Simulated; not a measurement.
## A single-molecule junction: (CH2)6 chain with thiolate ends, between Au (111) faces with adatoms

Where do the molecule's levels lie against the Fermi level, and what passes?

The experiment to be reproduced. Published conductances of hexanedithiol on gold spread over two decades, from 2 × 10⁻⁵ to 2 × 10⁻³ G0 (as collected in arXiv:0802.0629).

Main program and level: unnamed code; DFT PBE, plane waves, PAW; relaxation of a junction, electrodes held but for their tips, in the first sound run; inputs show where later runs differ.

## (1) The starting structure

The cell holds 94 atoms: 74 Au, 2 S, 6 C and 12 H. Cell: a = 8.825 Å, b = 8.825 Å, c = 33.184 Å, α = 90.0°, β = 90.0°, γ = 60.0°. Electrodes: Au (111) 3x3 face with an adatom; the apex atoms were set 11.904 Å apart; the free molecule is SCCCCCCS. Regions: lower lead, 37 atoms (37 Au); bridge, 20 atoms (2 S, 6 C and 12 H); upper lead, 37 atoms (37 Au). The structure is stacked along c, and the current runs across the ab planes.

## (2) Relaxing the junction

The bridge and the electrodes' tips relax, while 72 atoms stay at the lead's spacing, so that the ends still repeat as a lead.

input.yaml reads:

```yaml
crystal:
  lattice:
    - [8.8246926292, 0.0, 0.0]
    - [4.4123463146, 7.6424079975, 0.0]
    - [0.0, 0.0, 33.1838060579]
  atoms:
    - { symbol: Au, position: [0.722222222, 0.722222222, 0.0] }
    - { symbol: Au, position: [0.722222222, 0.055555556, 0.0] }
    - { symbol: Au, position: [0.722222222, 0.388888889, 0.0] }
    - { symbol: Au, position: [0.055555556, 0.722222222, 0.0] }
    - { symbol: Au, position: [0.055555556, 0.055555556, 0.0] }
    - { symbol: Au, position: [0.055555556, 0.388888889, 0.0] }
    - { symbol: Au, position: [0.388888889, 0.722222222, 0.0] }
    - { symbol: Au, position: [0.388888889, 0.055555556, 0.0] }
    - { symbol: Au, position: [0.388888889, 0.388888889, 0.0] }
    - { symbol: Au, position: [0.833333333, 0.833333333, 0.072377988] }
    - { symbol: Au, position: [0.833333333, 0.166666667, 0.072377988] }
    - { symbol: Au, position: [0.833333333, 0.5, 0.072377988] }
    - { symbol: Au, position: [0.166666667, 0.833333333, 0.072377988] }
    - { symbol: Au, position: [0.166666667, 0.166666667, 0.072377988] }
    - { symbol: Au, position: [0.166666667, 0.5, 0.072377988] }
    - { symbol: Au, position: [0.5, 0.833333333, 0.072377988] }
    - { symbol: Au, position: [0.5, 0.166666667, 0.072377988] }
    - { symbol: Au, position: [0.5, 0.5, 0.072377988] }
    - { symbol: Au, position: [0.944444444, 0.944444444, 0.144755976] }
    - { symbol: Au, position: [0.944444444, 0.277777778, 0.144755976] }
    - { symbol: Au, position: [0.944444444, 0.611111111, 0.144755976] }
    - { symbol: Au, position: [0.277777778, 0.944444444, 0.144755976] }
    - { symbol: Au, position: [0.277777778, 0.277777778, 0.144755976] }
    - { symbol: Au, position: [0.277777778, 0.611111111, 0.144755976] }
    - { symbol: Au, position: [0.611111111, 0.944444444, 0.144755976] }
    - { symbol: Au, position: [0.611111111, 0.277777778, 0.144755976] }
    - { symbol: Au, position: [0.611111111, 0.611111111, 0.144755976] }
    - { symbol: Au, position: [0.055555556, 0.055555556, 0.217133964] }
    - { symbol: Au, position: [0.055555556, 0.388888889, 0.217133964] }
    - { symbol: Au, position: [0.055555556, 0.722222222, 0.217133964] }
[... 58 atom lines left out ...]
    - { symbol: Au, position: [0.944444444, 0.611111111, 0.927622012] }
    - { symbol: Au, position: [0.944444444, 0.944444444, 0.927622012] }
    - { symbol: Au, position: [0.944444444, 0.277777778, 0.927622012] }
    - { symbol: Au, position: [0.277777778, 0.611111111, 0.927622012] }
    - { symbol: Au, position: [0.277777778, 0.944444444, 0.927622012] }
    - { symbol: Au, position: [0.277777778, 0.277777778, 0.927622012] }
kpoints:
  mp_grid: { grid: [2, 2, 1] }
scf:
  occupations: { method: fermi_dirac, width: 0.1 }
hamiltonian:
  xc: pbe
relax:
  constraints:
    - { sites: [0, 1, 2, 3, 4, 5, 6, 7, 8, 9, 10, 11, 12, 13, 14, 15, 16, 17, 18, 19, 20, 21, 22, 23, 24, 25, 26, 27, 28, 29, 30, 31, 32, 33, 34, 35, 58, 59, 60, 61, 62, 63, 64, 65, 66, 67, 68, 69, 70, 71, 72, 73, 74, 75, 76, 77, 78, 79, 80, 81, 82, 83, 84, 85, 86, 87, 88, 89, 90, 91, 92, 93] }
  f_tol: 0.05
  max_steps: 35
```

The run is started by

```
$ dft run input.yaml --threads 16 --pin off --max-ram 61440MiB --backend cuda --events-out ev --progress --plain --runs-dir out
```

Numbers of over 12 decimals in the logs are rounded to 6 here.

Log:

```text
Engine: dft, aarch64-unknown-linux-gnu
Pseudopotentials: kind: paw
Pseudopotential: Au, paw, valence charge 19, recommended cutoff 420 eV (normal), Au.paw
Pseudopotential: S, paw, valence charge 6, recommended cutoff 420 eV (normal), S.paw
Pseudopotential: C, paw, valence charge 4, recommended cutoff 420 eV (normal), C.paw
Pseudopotential: H, paw, valence charge 1, recommended cutoff 420 eV (normal), H.paw
Functional definition: PBE
  parameter kappa = 0.804
  parameter beta = 0.066725
  exchange = pbe_x(kappa = kappa, mu = beta*pi^2/3)
  correlation = pbe_c(beta = beta)
[...]
Crystal: 94 atoms, lattice volume = 2237.979 Å³
Basis set: ecut = 420 eV, 43725 PW (Γ), exchange–correlation on 120×120×450 points (8 copies of the dense FFT grid, shifted against one another)
Bands: 873, of which v1, the nominal top of the filled ones, is band 727 counted from 1 (726 counted from 0)
Symmetry: 1 space group operations
Space group: P1 (ITA 1), of the structure as read, at distance tolerance 1.3e-4 Å
k-points: 4
Non-local potential: Au, projectors of the file, l = 0: 3, l = 1: 2, l = 2: 2, l = 3: 1
Non-local potential: S, projectors of the file, l = 0: 2, l = 1: 2, l = 2: 2
Non-local potential: C, projectors of the file, l = 0: 2, l = 1: 2, l = 2: 1
Non-local potential: H, projectors of the file, l = 0: 2, l = 1: 1
PAW form: soft (Blöchl's): semilocal exchange-correlation on the pseudo side does not see the compensation charge
PAW one-centre angular grid: Au, 590 points (default); XC on 64 Gauss nodes
PAW one-centre angular grid: S, 110 points (default); XC on 64 Gauss nodes
PAW one-centre angular grid: C, 110 points (default); XC on 64 Gauss nodes
PAW one-centre angular grid: H, 110 points (default); XC on 64 Gauss nodes
Initial density: superposition of atomic densities (neutral atoms: chi_scale 0, normalization atom), corrected by the library's trained network
Initial wavefunctions: pseudopotential atomic-orbital guess
[...]
Functional: x = pbe(κ = 0.804, μ = 0.219515), c = pbe(β = 0.066725)
SCF iter   1: F=—  HF=-976545.274197 eV  |F-HF|=—  |Δ(HF+E_count)|=         —  Δρ=4.73e-3  dr2=2.09e1  ethr=1.77e-3  ⟨swp⟩=6.0  Hψ=13133  notcnv=0  defer=201
preconditioner: auto → LDOS  [metal: Δε(μ)=0.107 eV  Ē_g=9.081 eV  σ=0.100 eV  W_gap=0.26  n_scr=638 (ndim 8)  ℏωp=23.0 eV  f_vac=0.325  D(μ)=40.20/eV (n_scr^D=228)  β→1.0]
SCF iter   2: F=—  HF=-976546.950357 eV  |F-HF|=—  |Δ(HF+E_count)|=    1.68e0  Δρ=1.80e-2  dr2=8.55e1  ethr=1.44e-3  ⟨swp⟩=1.2  Hψ=4022  notcnv=0  defer=400  recentre
[...]
SCF iter  10: F=-976544.611661 eV  HF=-976544.611668 eV  |F-HF|=7.72e-6  |Δ(HF+E_count)|=   1.38e-5  Δρ=9.23e-6  dr2=8.33e-6  ethr=4.30e-9  ⟨swp⟩=3.0  Hψ=10943  notcnv=0
SCF 1 converged in 10 iterations: F = -976544.611661 eV  dr2 = 8.33e-6
  greatest PAW one-centre occupation: 1.000 electrons in one spin orbital (limit 2), on the Au atom at site 59 (counted from 0), in its partial waves of l = 0
relax step   1: F+E_penalty+E_count = -976544.61166075 eV  Δ(F+E_penalty+E_count) = +0.000e0 eV  max|allowed force component| = 6.577e-1 eV/Å  Δτ_max = 0.0000 Å  (10 SCF iters, dr2 threshold 6.25e-5 eV, accepted)
[...]
preconditioner: auto → LDOS  [metal: Δε(μ)=0.036 eV  Ē_g=9.267 eV  σ=0.100 eV  W_gap=0.09  n_scr=638 (ndim 8)  ℏωp=23.0 eV  f_vac=0.326  D(μ)=39.70/eV (n_scr^D=228)  β→1.0]
[...]
SCF 2 converged in 6 iterations: F = -976544.702821 eV  dr2 = 1.75e-5
  greatest PAW one-centre occupation: 1.000 electrons in one spin orbital (limit 2), on the Au atom at site 85 (counted from 0), in its partial waves of l = 0
relax step   2: F+E_penalty+E_count = -976544.70282092 eV  Δ(F+E_penalty+E_count) = -9.116e-2 eV  max|allowed force component| = 1.011e0 eV/Å  Δτ_max = 0.1942 Å  (6 SCF iters, dr2 threshold 2.70e-5 eV, accepted)
[...]
SCF 3 converged in 6 iterations: F = -976544.796982 eV  dr2 = 2.81e-6
relax step   3: F+E_penalty+E_count = -976544.79698183 eV  Δ(F+E_penalty+E_count) = -9.416e-2 eV  max|allowed force component| = 2.607e-1 eV/Å  Δτ_max = 0.0715 Å  (6 SCF iters, dr2 threshold 6.38e-5 eV, accepted)
[... from here on, the SCF cycles and remarks between the steps are left out ...]
relax step   4: F+E_penalty+E_count = -976544.81181827 eV  Δ(F+E_penalty+E_count) = -1.484e-2 eV  max|allowed force component| = 2.075e-1 eV/Å  Δτ_max = 0.0633 Å  (6 SCF iters, dr2 threshold 4.52e-6 eV, accepted)
relax step   6: F+E_penalty+E_count = -976544.82681524 eV  Δ(F+E_penalty+E_count) = -5.008e-7 eV  max|allowed force component| = 3.011e-2 eV/Å  Δτ_max = 0.0000 Å  (4 SCF iters, accepted)
relax step   8: F+E_penalty+E_count = -976544.84296615 eV  Δ(F+E_penalty+E_count) = -5.705e-3 eV  max|allowed force component| = 5.916e-2 eV/Å  Δτ_max = 0.1278 Å  (6 SCF iters, dr2 threshold 8.40e-6 eV, accepted)
relax step  10: F+E_penalty+E_count = -976544.85117207 eV  Δ(F+E_penalty+E_count) = -3.138e-3 eV  max|allowed force component| = 6.443e-2 eV/Å  Δτ_max = 0.1417 Å  (8 SCF iters, accepted)
relax step  12: F+E_penalty+E_count = -976544.85425967 eV  Δ(F+E_penalty+E_count) = -1.206e-3 eV  max|allowed force component| = 1.065e-1 eV/Å  Δτ_max = 0.1428 Å  (6 SCF iters, dr2 threshold 5.27e-6 eV, accepted)
relax step  14: F+E_penalty+E_count = -976544.85661338 eV  Δ(F+E_penalty+E_count) = -1.039e-3 eV  max|allowed force component| = 6.393e-2 eV/Å  Δτ_max = 0.0373 Å  (5 SCF iters, dr2 threshold 1.02e-5 eV, accepted)
relax step  16: F+E_penalty+E_count = -976544.85856012 eV  Δ(F+E_penalty+E_count) = -7.632e-4 eV  max|allowed force component| = 4.679e-2 eV/Å  Δτ_max = 0.0788 Å  (7 SCF iters, accepted)
relax step  18: F+E_penalty+E_count = -976544.86019777 eV  Δ(F+E_penalty+E_count) = -9.726e-4 eV  max|allowed force component| = 6.323e-2 eV/Å  Δτ_max = 0.0724 Å  (6 SCF iters, dr2 threshold 2.93e-6 eV, accepted)
relax step  20: F+E_penalty+E_count = -976544.86205046 eV  Δ(F+E_penalty+E_count) = -7.970e-4 eV  max|allowed force component| = 7.161e-2 eV/Å  Δτ_max = 0.0834 Å  (5 SCF iters, dr2 threshold 5.29e-6 eV, accepted)
relax step  22: F+E_penalty+E_count = -976544.86383218 eV  Δ(F+E_penalty+E_count) = -1.042e-3 eV  max|allowed force component| = 6.402e-2 eV/Å  Δτ_max = 0.0634 Å  (5 SCF iters, dr2 threshold 5.17e-6 eV, accepted)
relax step  24: F+E_penalty+E_count = -976544.86609061 eV  Δ(F+E_penalty+E_count) = -7.653e-4 eV  max|allowed force component| = 1.041e-1 eV/Å  Δτ_max = 0.1390 Å  (6 SCF iters, dr2 threshold 3.12e-6 eV, accepted)
[...]
relax step  26: F+E_penalty+E_count = -976544.86801520 eV  Δ(F+E_penalty+E_count) = -1.330e-3 eV  max|allowed force component| = 3.137e-2 eV/Å  Δτ_max = 0.0804 Å  (5 SCF iters, dr2 threshold 3.72e-6 eV, accepted)
[...]
- { symbol: Au, position: [0.388888889, 0.388889, 0.217133964] }
    - { symbol: Au, position: [0.388889, 0.722222, 0.217133964] }
    - { symbol: Au, position: [0.722222, 0.055555556, 0.217133964] }
    - { symbol: Au, position: [0.722222, 0.388889, 0.217133964] }
    - { symbol: Au, position: [0.722222, 0.722222, 0.217133964] }
    - { symbol: Au, position: [0.505229, 0.500586, 0.283336] }
    - { symbol: S, position: [0.470104, 0.504608, 0.351369] }
    - { symbol: C, position: [0.491164, 0.689056, 0.370449] }
    - { symbol: C, position: [0.448964, 0.718160, 0.415500] }
    - { symbol: C, position: [0.581058, 0.570233, 0.442526] }
    - { symbol: C, position: [0.555485, 0.610117, 0.487802] }
    - { symbol: C, position: [0.384961, 0.631811, 0.505233] }
    - { symbol: C, position: [0.368920, 0.657888, 0.550997] }
    - { symbol: S, position: [0.525509, 0.454068, 0.576844] }
    - { symbol: H, position: [0.625438, 0.661032, 0.364641] }
    - { symbol: H, position: [0.401268, 0.806195, 0.353221] }
    - { symbol: H, position: [0.445492, 0.841155, 0.423742] }
    - { symbol: H, position: [0.315817, 0.740783, 0.420521] }
    - { symbol: H, position: [0.713807, 0.541474, 0.434125] }
    - { symbol: H, position: [0.576887, 0.449625, 0.436254] }
    - { symbol: H, position: [0.561603, 0.729862, 0.494073] }
    - { symbol: H, position: [0.666262, 0.503648, 0.504145] }
    - { symbol: H, position: [0.271447, 0.746396, 0.491655] }
    - { symbol: H, position: [0.372318, 0.517251, 0.497304] }
    - { symbol: H, position: [0.394873, 0.762487, 0.560148] }
    - { symbol: H, position: [0.236993, 0.693322, 0.561245] }
    - { symbol: Au, position: [0.497940, 0.507923, 0.644262] }
    - { symbol: Au, position: [0.277777778, 0.277778, 0.710488048] }
    - { symbol: Au, position: [0.277777778, 0.611111, 0.710488048] }
    - { symbol: Au, position: [0.277778, 0.944444, 0.710488048] }
    - { symbol: Au, position: [0.611111111, 0.277778, 0.710488048] }
    - { symbol: Au, position: [0.611111111, 0.611111, 0.710488048] }
    - { symbol: Au, position: [0.611111111, 0.944444, 0.710488048] }
    - { symbol: Au, position: [0.944444, 0.277778, 0.710488048] }
    - { symbol: Au, position: [0.944444, 0.611111, 0.710488048] }
    - { symbol: Au, position: [0.944444, 0.944444, 0.710488048] }
    - { symbol: Au, position: [0.388888889, 0.388889, 0.782866036] }
    - { symbol: Au, position: [0.388889, 0.722222, 0.782866036] }
    - { symbol: Au, position: [0.388888889, 0.055555556, 0.782866036] }
    - { symbol: Au, position: [0.722222, 0.388889, 0.782866036] }
    - { symbol: Au, position: [0.722222, 0.722222, 0.782866036] }
    - { symbol: Au, position: [0.722222, 0.055555556, 0.782866036] }
    - { symbol: Au, position: [0.055556, 0.388889, 0.782866036] }
    - { symbol: Au, position: [0.055556, 0.722222, 0.782866036] }
    - { symbol: Au, position: [0.055556, 0.055555556, 0.782866036] }
    - { symbol: Au, position: [0.5, 0.5, 0.855244024] }
    - { symbol: Au, position: [0.500000, 0.833333, 0.855244024] }
    - { symbol: Au, position: [0.5, 0.166667, 0.855244024] }
    - { symbol: Au, position: [0.833333, 0.5, 0.855244024] }
    - { symbol: Au, position: [0.833333, 0.833333, 0.855244024] }
    - { symbol: Au, position: [0.833333, 0.166667, 0.855244024] }
    - { symbol: Au, position: [0.166666667, 0.5, 0.855244024] }
    - { symbol: Au, position: [0.166666667, 0.833333, 0.855244024] }
    - { symbol: Au, position: [0.166666667, 0.166667, 0.855244024] }
    - { symbol: Au, position: [0.611111111, 0.611111, 0.927622012] }
    - { symbol: Au, position: [0.611111111, 0.944444, 0.927622012] }
    - { symbol: Au, position: [0.611111111, 0.277778, 0.927622012] }
    - { symbol: Au, position: [0.944444, 0.611111, 0.927622012] }
    - { symbol: Au, position: [0.944444, 0.944444, 0.927622012] }
    - { symbol: Au, position: [0.944444, 0.277778, 0.927622012] }
    - { symbol: Au, position: [0.277777778, 0.611111, 0.927622012] }
    - { symbol: Au, position: [0.277778, 0.944444, 0.927622012] }
    - { symbol: Au, position: [0.277777778, 0.277778, 0.927622012] }
```

The job ended after 45 s (1 × NVIDIA GB200 with 16 threads of Arm Neoverse V2, shared host; peak memory 1.8 GiB; 2.2 min of CPU time).

Step by step (22 of 27):

```
step  energy less that of the first step (eV)  largest force component (eV/Å)
   1                                   0.0000                          0.6577
   2                                  -0.0912                          1.0106
   3                                  -0.1853                          0.2607
   5                                  -0.2152                          0.0302
   6                                  -0.2152                          0.0301
   7                                  -0.2256                          0.0918
   8                                  -0.2313                          0.0592
  10                                  -0.2395                          0.0644
  11                                  -0.2414                          0.0726
  12                                  -0.2426                          0.1065
  13                                  -0.2439                          0.1037
  15                                  -0.2461                          0.0421
  16                                  -0.2469                          0.0468
  17                                  -0.2476                          0.0541
  18                                  -0.2485                          0.0632
  20                                  -0.2504                          0.0716
  21                                  -0.2511                          0.0731
  22                                  -0.2522                          0.0640
  23                                  -0.2537                          0.0638
  25                                  -0.2550                          0.0797
  26                                  -0.2564                          0.0314
  27                                  -0.2564                          0.0310
```

The atoms that moved most (Å):

```
atom      dx     dy      dz  length
 H57   0.118  1.368  -0.047   1.374
 H54   0.440  1.223  -0.042   1.300
 H47   1.126  0.463  -0.132   1.224
 H55  -0.354  1.082  -0.056   1.140
 H48   1.070  0.345  -0.087   1.127
 H49   0.647  0.894  -0.165   1.116
 C43   0.095  0.899  -0.028   0.905
 C44   0.118  0.879  -0.021   0.887
```

Numbers from this step:

```
energy at zero smearing : -976544.2242 eV
```

The largest force component on a free atom ends at 0.031 eV/Å, under the limit of 0.05. The apex atoms end 11.98 Å apart, and their nearest bridge atoms lie at 2.28 Å (Au–S) and 2.27 Å (Au–S).

[end of part 1 of 3]

[Logs are printed without paths, hosts, clocks, repeated set-up lines and the standing remarks that a program may print on its own settings, such as how far it seeks lower states.]

[Hosts, paths, dates, database ids (printed as entryN), source tags and the programs' standing remarks are cut or masked in the printed files.]
